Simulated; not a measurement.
**CrI2: parallel and opposed starts**

A self-consistent run ends on one state, which hangs on the start. Several orders of CrI2 are therefore started and their energies compared.

Program: an electronic-structure code. Level of theory: PBEsol with U = 3.5 eV on Cr d; plane-wave spin-polarised DFT, collinear, PAW, self-consistent single point; PAW set soft_1. Results are calculated unless marked as measured.

### Step 1. The structure

It takes space group C2/m (No. 12, monoclinic). The conventional cell has a = 7.871 Å, b = 3.947 Å, c = 8.096 Å, α = 90.00°, β = 115.40°, γ = 90.00°. Nearest to Cr lie 6 I at 2.74 to 3.37 Å. I has 3 Cr at 2.74 to 3.37 Å nearest. Farther neighbours and most contacts between anions are not listed.

### Step 2. Order 1, typed as ferro +

The density is converged from the given moments; the state reached depends on that start.

All moments start parallel, the simplest order.

input.yaml

```yaml
crystal:
  lattice:
    - [3.935452, -1.973483, 0.0]
    - [3.935452, 1.973483, 0.0]
    - [-3.472495, 0.0, 7.313896]
  atoms:
    - { symbol: Cr, position: [0.0, 0.0, 0.0], spin: 3.0 }
    - { symbol: I, position: [0.276363, 0.276363, 0.776738] }
    - { symbol: I, position: [0.723637, 0.723637, 0.223262] }
magnetization:
  spin_polarized: true
kpoints:
  mp_grid: { grid: [8, 8, 4] }
hamiltonian:
  xc: pbesol
  hubbard: { sites: [{ species: Cr, l: d, u_eff: 3.5 }] }
  pseudopotentials: { kind: paw, paw: { folder: soft_1 }, xc_functional: pbe }
scf:
  occupations: { method: fermi_dirac, width: 0.05 }
checkpoint:
  write: ground.run
  compress: false
  write_wavefunctions: false
  write_every: 100000
```

Run with:

```
$ dft run input.yaml --threads 4 --pin off --max-ram 8192MiB --backend cpu --events-out ev --progress --plain --runs-dir out
```

Numbers of over 12 decimals in the logs are rounded to 6 here.

The log of the run:

```text
Cr: projections on atomic orbitals take those of the free atom [Ne] 3s2 3p6 3d5 4s1, of charge +0.00 (hamiltonian.pseudopotentials.projection_atoms); the dataset's partial waves leave at most 7.0e-7 of an orbital's norm unspanned inside its sphere
I: projections on atomic orbitals take those of the free atom [Kr] 4d10 5s2 5p5, of charge +0.00 (hamiltonian.pseudopotentials.projection_atoms); the dataset's partial waves leave at most 9.4e-6 of an orbital's norm unspanned inside its sphere
Engine: dft, aarch64-unknown-linux-gnu
Pseudopotentials: kind: paw
Pseudopotential: Cr, paw, valence charge 14, recommended cutoff 420 eV (normal), soft_1/Cr.paw
Pseudopotential: I, paw, valence charge 17, recommended cutoff 420 eV (normal), soft_1/I.paw
Functional definition: PBEsol
  exchange = pbesol_x
  correlation = pbesol_c
Crystal: 3 atoms, lattice volume = 113.607 Å³
Basis set: ecut = 420 eV, 2221 PW (Γ)
Bands: 31, of which v1, the nominal top of the filled ones, is band 24 counted from 1 (23 counted from 0)
Symmetry: 4 space group operations
Space group: C2/m (ITA 12), of the structure as read, at distance tolerance 4.8e-5 Å
Magnetic group: BNS 12.58 (UNI 65), of the structure as read, at distance tolerance 4.8e-5 Å
k-points: 78 of 256
Non-local potential: Cr, projectors of the file, l = 0: 3, l = 1: 2, l = 2: 3, l = 3: 1
Non-local potential: I, projectors of the file, l = 0: 2, l = 1: 2, l = 2: 2, l = 3: 1
PAW form: soft (Blöchl's): semilocal exchange-correlation on the pseudo side does not see the compensation charge
PAW frozen core: Cr, regenerated for the run's functional, and the local potential with it (the file was generated under x = pbe(κ = 0.804, μ = 0.219515), c = pbe(β = 0.066725))
PAW frozen core: I, regenerated for the run's functional, and the local potential with it (the file was generated under x = pbe(κ = 0.804, μ = 0.219515), c = pbe(β = 0.066725))
PAW one-centre angular grid: Cr, 590 points (default); XC on 64 Gauss nodes
PAW one-centre angular grid: I, 590 points (default); XC on 64 Gauss nodes
Initial density: superposition of atomic densities (chi_scale 0.1, normalization cell, long waves kept (reshape's long-wave potential 0.13 eV rms))
Starting moments: Σ|m| = 3 μB on 1 of 3 sites
Initial wavefunctions: pseudopotential atomic-orbital guess
Functional: x = pbesol(κ = 0.804, μ = 0.123457), c = pbesol(β = 0.046)
SCF iter   1: F=—  HF=-18212.974199 eV  |F-HF|=—  |Δ(HF+E_count)|=         —  Δρ=4.32e-2 (↑4.32e-2 ↓2.06e-2)  dr2=4.26e0  dr2_m=8.25e-1  M=4.000 μB ∫|m|=4.580 μB  β_m=1.00  ethr=3.10e-3  ⟨swp⟩=8.2  Hψ=23189  notcnv=0
preconditioner: auto → none  [metal: Δε(μ)=0.031 eV  Ē_g=8.468 eV  σ=0.050 eV  W_gap=0.16  n_scr=28 (ndim 8)  ℏωp=15.6 eV  f_vac=0.182  D(μ)=0.36/eV (n_scr^D=0)  sad-step TF]
SCF iter   2: F=—  HF=-18213.048322 eV  |F-HF|=—  |Δ(HF+E_count)|=   7.41e-2  Δρ=1.30e-2 (↑1.30e-2 ↓8.99e-3)  dr2=1.51e0  dr2_m=1.80e-2  M=4.000 μB ∫|m|=4.697 μB  β_m=1.00  ethr=3.10e-3  ⟨swp⟩=2.6  Hψ=7873  notcnv=0  defer=190
preconditioner: auto → Resta (q_TF=auto, 2.363 Å⁻¹)  ε∞=4.0  [insulator: Δε(μ)=0.269 eV  Ē_g=8.936 eV  σ=0.050 eV  W_gap=0.85  n_scr=28 (ndim 8)  ℏωp=15.6 eV  f_vac=0.179  D(μ)=0.06/eV (n_scr^D=0)  ε∞_Penn≈4.0]
spin=Collinear: Resta preconditioning applied to the charge; magnetization (m = ρ↑ − ρ↓) channel mixes plain (no charge-response kernel on spin).
SCF iter   3: F=—  HF=-18213.130704 eV  |F-HF|=—  |Δ(HF+E_count)|=   8.24e-2  Δρ=8.06e-3 (↑8.06e-3 ↓4.24e-3)  dr2=3.36e-1  dr2_m=6.49e-3  M=4.000 μB ∫|m|=4.680 μB  β_m=1.00  ethr=3.10e-3  ⟨swp⟩=2.3  Hψ=5906  notcnv=0  defer=190
SCF iter   4: F=—  HF=-18213.246591 eV  |F-HF|=—  |Δ(HF+E_count)|=   1.16e-1  Δρ=2.76e-3 (↑2.76e-3 ↓2.12e-3)  dr2=3.14e-2  dr2_m=7.14e-4  M=4.000 μB ∫|m|=4.659 μB  β_m=1.00  ethr=6.99e-4  ⟨swp⟩=3.7  Hψ=8967  notcnv=0  defer=190
SCF iter   5: F=—  HF=-18213.328121 eV  |F-HF|=—  |Δ(HF+E_count)|=   8.15e-2  Δρ=1.17e-3 (↑1.17e-3 ↓8.45e-4)  dr2=5.50e-3  dr2_m=9.92e-5  M=4.000 μB ∫|m|=4.651 μB  β_m=0.30  ethr=6.53e-5  ⟨swp⟩=2.4  Hψ=9537  notcnv=0  defer=183
Mixer restart at iter 5: flushing history
spin-set hold released at iteration 5 (site moments contracting): the magnetisation degrees of freedom join the quasi-Newton model from the next iteration; the mixer history was flushed
SCF iter   6: F=—  HF=-18213.374256 eV  |F-HF|=—  |Δ(HF+E_count)|=   4.61e-2  Δρ=1.51e-3 (↑1.51e-3 ↓6.84e-4)  dr2=6.09e-3  dr2_m=2.75e-4  M=4.000 μB ∫|m|=4.630 μB  β_m=0.65  ethr=1.15e-5  ⟨swp⟩=1.5  Hψ=4913  notcnv=0  defer=183
SCF iter   7: F=—  HF=-18213.430091 eV  |F-HF|=—  |Δ(HF+E_count)|=   5.58e-2  Δρ=1.88e-3 (↑1.88e-3 ↓6.07e-4)  dr2=4.82e-3  dr2_m=6.26e-4  M=4.000 μB ∫|m|=4.584 μB  β_m=0.58  ethr=1.15e-5  ⟨swp⟩=2.6  Hψ=9711  notcnv=0  defer=180
SCF iter   8: F=—  HF=-18213.429608 eV  |F-HF|=—  |Δ(HF+E_count)|=   4.83e-4  Δρ=7.78e-4 (↑7.78e-4 ↓2.05e-4)  dr2=7.61e-4  dr2_m=2.16e-4  M=4.000 μB ∫|m|=4.562 μB  β_m=0.71  ethr=1.00e-5  ⟨swp⟩=2.0  Hψ=9661  notcnv=0  defer=178
SCF iter   9: F=—  HF=-18213.430142 eV  |F-HF|=—  |Δ(HF+E_count)|=   5.34e-4  Δρ=2.82e-4 (↑2.82e-4 ↓1.14e-4)  dr2=9.39e-5  dr2_m=3.48e-5  M=4.000 μB ∫|m|=4.553 μB  β_m=0.85  ethr=1.59e-6  ⟨swp⟩=2.0  Hψ=5877  notcnv=0  defer=178
SCF iter  10: F=—  HF=-18213.430305 eV  |F-HF|=—  |Δ(HF+E_count)|=   1.63e-4  Δρ=7.85e-5 (↑7.85e-5 ↓2.88e-5)  dr2=7.67e-6  dr2_m=2.34e-6  M=4.000 μB ∫|m|=4.545 μB  β_m=0.86  ethr=1.96e-7  ⟨swp⟩=2.2  Hψ=7890  notcnv=0  defer=177
SCF iter  11: F=—  HF=-18213.430318 eV  |F-HF|=—  |Δ(HF+E_count)|=   1.33e-5  Δρ=1.80e-5 (↑1.80e-5 ↓6.78e-6)  dr2=8.16e-7  dr2_m=5.91e-8  M=4.000 μB ∫|m|=4.543 μB  β_m=0.93  ethr=1.60e-8  ⟨swp⟩=2.6  Hψ=8654  notcnv=0  defer=177
iter 12 met the thresholds in force, and the SCF goes on: an eigenvalue changes by 1.43 meV, over its tolerance of 0.50 meV (output.eigenvalues, Limitations)
SCF iter  12: F=-18213.430320 eV  HF=-18213.430320 eV  |F-HF|=1.95e-7  |Δ(HF+E_count)|=   1.91e-6  Δρ=6.38e-6 (↑6.38e-6 ↓2.31e-6)  dr2=9.48e-8  dr2_m=1.24e-8  M=4.000 μB ∫|m|=4.543 μB  β_m=0.97  ethr=2.08e-10  ⟨swp⟩=1.8  Hψ=13498  notcnv=0
iter 13 met the thresholds in force, and the SCF goes on: an eigenvalue changes by 1.03 meV, over its tolerance of 0.50 meV (output.eigenvalues, Limitations)
SCF iter  13: F=-18213.430320 eV  HF=-18213.430320 eV  |F-HF|=1.26e-9  |Δ(HF+E_count)|=   2.47e-7  Δρ=3.85e-6 (↑3.85e-6 ↓7.78e-7)  dr2=3.04e-8  dr2_m=3.24e-9  M=4.000 μB ∫|m|=4.543 μB  β_m=1.00  ethr=1.97e-10  ⟨swp⟩=1.0  Hψ=11538  notcnv=0
Mixer restart at iter 13: flushing history
SCF iter  14: F=-18213.430320 eV  HF=-18213.430320 eV  |F-HF|=3.65e-7  |Δ(HF+E_count)|=   9.72e-8  Δρ=1.15e-5 (↑1.15e-5 ↓3.33e-6)  dr2=3.85e-7  dr2_m=1.90e-8  M=4.000 μB ∫|m|=4.543 μB  β_m=1.00  ethr=6.33e-11  ⟨swp⟩=3.0  Hψ=9267  notcnv=0  defer=177  κ⁻¹=1.0e0(r=1)
SCF iter  15: F=-18213.430320 eV  HF=-18213.430320 eV  |F-HF|=3.06e-9  |Δ(HF+E_count)|=   7.19e-8  Δρ=1.00e-6 (↑1.00e-6 ↓3.59e-7)  dr2=4.05e-9  dr2_m=2.27e-10  M=4.000 μB ∫|m|=4.543 μB  ethr=6.33e-11  ⟨swp⟩=1.0  Hψ=14310  notcnv=0
SCF 1 converged in 15 iterations: F = -18213.430320 eV  dr2 = 4.05e-9
  greatest PAW one-centre occupation: 1.000 electrons in one spin orbital (limit 2), on the Cr atom at site 0 (counted from 0), in its partial waves of l = 0
SCF converged after 15 iterations
an eigenvalue changed by more than its tolerance at an iteration that met the thresholds in force, so the SCF went on 2 times, its first undamped step at iteration 13: the last check found none over its tolerance
Magnetization: 4.0000 μB (26.0000 up, 22.0000 down)
Absolute magnetization: 4.5385 μB (∫|ρ↑−ρ↓|, with the PAW one-centre terms)
Spin contamination: 0.1157 ħ² per cell (⟨S²⟩ above its minimum at these occupations)
Per-site moments (μB) at R_I (Å): [(3.771193, 1.132023), (-0.085240, 1.132023), (-0.085240, 1.132023)]
Free energy (F): -18213.430320 eV
Harris-Foulkes:  -18213.430320 eV  (|F-HF|=3.06e-9)
Internal energy: -18213.430318 eV  (E = F + TS)
E sigma→0 (E₀):  -18213.430319 eV
Entropy (-TS):   -0.000002 eV (-0.001 meV/atom)
Fermi energy:    5.573612 eV
--- Per-component energies (eV) ---
  E_band       = -1117.260835
  E_kinetic    = 617.669335
  E_local      = -7373.789308  (includes V_loc(G=0)·N_el)
  E_nonlocal   = 288.824264
  E_hartree    = 3329.327206
  E_xc         = -325.489690
  E_vxc        = -363.516901  (∫ρ·V_xc dr)
  E_hubbard    = 0.969947  (on-site DFT+U / exact-exchange correction)
  E_vhub       = -6.355086  (the Hubbard potential's part of the band-sum identity)
  E_paw        = -10606.046716  (= ΣΔE_a)
  E_vpaw       = -938.741947  (= ΣTr[D̂ρ^β])
  E_aug_tail   = -0.004063  (compensation charges beyond the density's cutoff)
  E_ewald      = -4145.875565
  E_core_change = 0.984271  (= ΣΔE_core)
  E_smearing   = -0.000002  (= −TS)
  E_closure    = -0.000000  (closes the sum)
  Σ components = -18213.430320   (vs F -18213.430320, Δ=0.00e0)
Occupation matrices written to <dir>
```

Elapsed: 14 s, on 4 threads of Arm Neoverse V1, shared host; peak memory 0.75 GiB; 52 s of CPU time.

Site moment by atom:

```
atom  site moment (μB)
 Cr1              3.77
  I2             -0.09
  I3             -0.09
```

The run ends ferromagnetic, with moments up to 3.77 μB.

### Step 3. Order 2, typed as antiferro q=(0,1/2,0) +−

Wavevectors q are in fractions of the reciprocal vectors of the first cell as typed.

Opposed moments come next; the k mesh has the same density, so that energies compare.

The shells start from the occupation matrices of the lowest run so far, in the hope that the orders share one orbital state.

The cell is doubled to 6 atoms to hold this order.

input.yaml

```yaml
crystal:
  lattice:
    - [3.935452, -1.973483, 0.0]
    - [7.870904, 3.946966, 0.0]
    - [-3.472495, 0.0, 7.313896]
  atoms:
    - { symbol: Cr, position: [0.0, 0.0, 0.0], spin: 3.0 }
    - { symbol: Cr, position: [0.0, 0.5, 0.0], spin: -3.0 }
    - { symbol: I, position: [0.276363, 0.1381815, 0.776738] }
    - { symbol: I, position: [0.276363, 0.6381815, 0.776738] }
    - { symbol: I, position: [0.723637, 0.3618185, 0.223262] }
    - { symbol: I, position: [0.723637, 0.8618185, 0.223262] }
magnetization:
  spin_polarized: true
kpoints:
  mp_grid: { grid: [8, 4, 4] }
hamiltonian:
  xc: pbesol
  hubbard:
    occupation_matrices:
      a0_more:
        matrix:
          - [0.9946, 0.0012, 0.0, -0.0002, 0.0]
          - [0.0012, 0.9904, 0.0, -0.0035, 0.0]
          - [0.0, 0.0, 0.5957, 0.0, 0.238]
          - [-0.0002, -0.0035, 0.0, 0.9917, 0.0]
          - [0.0, 0.0, 0.238, 0.0, 0.8539]
      a0_less:
        matrix:
          - [0.0295, -0.0056, 0.0, 0.0021, 0.0]
          - [-0.0056, 0.0432, 0.0, 0.0122, 0.0]
          - [0.0, 0.0, 0.1323, 0.0, -0.0638]
          - [0.0021, 0.0122, 0.0, 0.0433, 0.0]
          - [0.0, 0.0, -0.0638, 0.0, 0.0654]
    sites:
      - { site: 0, l: d, u_eff: 3.5, starting_ns: [{ spin: up, occupation_matrix: a0_more }, { spin: down, occupation_matrix: a0_less }] }
      - { site: 1, l: d, u_eff: 3.5, starting_ns: [{ spin: up, occupation_matrix: a0_less }, { spin: down, occupation_matrix: a0_more }] }
  pseudopotentials: { kind: paw, paw: { folder: soft_1 }, xc_functional: pbe }
scf:
  occupations: { method: fermi_dirac, width: 0.05 }
  lower_state_search: "off"
checkpoint:
  write: ground.run
  compress: false
  write_wavefunctions: false
  write_every: 100000
```

The log of the run:

```text
[...]
Crystal: 6 atoms, lattice volume = 227.215 Å³
Basis set: ecut = 420 eV, 4435 PW (Γ)
Bands: 62, of which v1, the nominal top of the filled ones, is band 48 counted from 1 (47 counted from 0)
Symmetry: 2 space group operations
[...]
k-points: 68 of 128
[...]
Starting moments: Σ|m| = 6 μB on 2 of 6 sites
Starting magnetic order: antiferromagnet; a translation exchanges its spin sublattices: spin-degenerate at every k-point
[...]
SCF iter   1: F=—  HF=-36426.706378 eV  |F-HF|=—  |Δ(HF+E_count)|=         —  Δρ=3.03e-2 (↑3.03e-2 ↓3.03e-2)  dr2=5.69e0  dr2_m=1.38e0  M=0.000 μB ∫|m|=8.705 μB  β_m=1.00  ethr=3.10e-3  ⟨swp⟩=6.9  Hψ=17370  notcnv=0  defer=178
[...]
SCF iter  13: F=-36426.845314 eV  HF=-36426.845314 eV  |F-HF|=3.68e-8  |Δ(HF+E_count)|=   8.46e-7  Δρ=1.09e-6 (↑1.09e-6 ↓1.09e-6)  dr2=1.28e-8  dr2_m=8.06e-10  M=0.000 μB ∫|m|=8.940 μB  ethr=1.04e-10  ⟨swp⟩=3.0  Hψ=8883  notcnv=0
SCF 1 converged in 13 iterations: F = -36426.845314 eV  dr2 = 1.28e-8
[...]
SCF converged after 13 iterations
Magnetization: 0.0000 μB (48.0000 up, 48.0000 down)
Absolute magnetization: 8.9142 μB (∫|ρ↑−ρ↓|, with the PAW one-centre terms)
[...]
Per-site moments (μB) at R_I (Å): [(3.752654, 1.132023), (-3.752654, 1.132023), (0.0061836, 1.132023), (-0.0061836, 1.132023), (-0.0061836, 1.132023), (0.0061836, 1.132023)]
Free energy (F): -36426.845314 eV
[...]
Internal energy: -36426.845314 eV  (E = F + TS)
E sigma→0 (E₀):  -36426.845314 eV
Entropy (-TS):   -0.000000 eV (-0.000 meV/atom)
Fermi energy:    5.475043 eV
[...]
--- Specified on-site occupations, and those of the state reported ---
  electrons in the specified blocks: 9.4800 specified, 9.4861 found
  site 0 (l=d) ↑: largest change of an orbital's occupation 0.0052; electrons 4.4263 specified, 4.4230 found; spectral distance 0.0029
  site 1 (l=d) ↓: largest change of an orbital's occupation 0.0052; electrons 4.4263 specified, 4.4230 found; spectral distance 0.0029
[...]
Occupation matrices written to <dir>
```

It took 18 s on 4 threads; peak memory 1.7 GiB; 72 s of CPU time.

Site moment by atom:

```
atom  site moment (μB)
 Cr1              3.75
 Cr2             -3.75
  I3              0.01
  I4             -0.01
  I5             -0.01
  I6              0.01
```

The run ends antiferromagnetic, with moments up to 3.75 μB, 2.55 meV an atom above the first run in free energy.

### Step 4. Start 3: antiferro q=(1/2,1/2,0) +−

A self-consistent run from these starting moments shows which magnetic state they lead to.

The shells start from the occupation matrices of the lowest run so far, in the hope that the orders share one orbital state.

The cell is doubled to 6 atoms to hold this order.

This run holds the same structure in another cell (a 4.403 → 8.805 Å, b 8.805 → 7.871 Å, α 112.5 → 115.4°, γ 53.3 → 26.6°).

input.yaml, the sections that differ from step 3:

```yaml
crystal:
  lattice:
    - [7.870904, -3.946966, 0.0]
    - [7.870904, 0.0, 0.0]
    - [-3.472495, 0.0, 7.313896]
  atoms:
    - { symbol: Cr, position: [0.0, 0.0, 0.0], spin: 3.0 }
    - { symbol: Cr, position: [0.5, 0.0, 0.0], spin: -3.0 }
    - { symbol: I, position: [0.0, 0.276363, 0.776738] }
    - { symbol: I, position: [0.5, 0.276363, 0.776738] }
    - { symbol: I, position: [0.0, 0.723637, 0.223262] }
    - { symbol: I, position: [0.5, 0.723637, 0.223262] }
kpoints:
  mp_grid: { grid: [4, 8, 4] }
# magnetization, hamiltonian, scf, checkpoint: as in step 3
```

The log of the run:

```text
[...]
Crystal: 6 atoms, lattice volume = 227.215 Å³
Basis set: ecut = 420 eV, 4443 PW (Γ)
Bands: 62, of which v1, the nominal top of the filled ones, is band 48 counted from 1 (47 counted from 0)
Symmetry: 4 space group operations
[...]
k-points: 46 of 128
[...]
Starting moments: Σ|m| = 6 μB on 2 of 6 sites
[...]
Free energy (F): -36426.864204 eV
[...]
Internal energy: -36426.864204 eV  (E = F + TS)
E sigma→0 (E₀):  -36426.864204 eV
Entropy (-TS):   -0.000000 eV (-0.000 meV/atom)
Fermi energy:    5.416358 eV
[...]
--- Specified on-site occupations, and those of the state reported ---
  electrons in the specified blocks: 9.4800 specified, 9.4837 found
[...]
Occupation matrices written to <dir>
[key lines of the parts left out:]
SCF converged after 12 iterations
Magnetization: 0.0000 μB (48.0000 up, 48.0000 down)
```

It took 12 s on 4 threads; peak memory 1.4 GiB.

Site moment by atom:

```
atom  site moment (μB)
 Cr1              3.76
 Cr2             -3.76
  I3              0.10
  I4             -0.10
  I5              0.10
  I6             -0.10
```

The run ends antiferromagnetic, with moments up to 3.76 μB, 0.594 meV an atom below the first run in free energy.

[end of part 1 of 2]

[Logs and program files are shortened in this print: banners, set-up blocks, solver, clock and traceback lines can be left out without a mark of their own.]

[Logs are printed without paths, hosts, clocks, repeated set-up lines and the standing remarks that a program may print on its own settings, such as how far it seeks lower states.]

[Hosts, paths, dates, database ids (printed as entryN), source tags and the programs' standing remarks are cut or masked in the printed files.]

[Where a cell is said to come from a database of computed structures, the database is the Materials Project.]
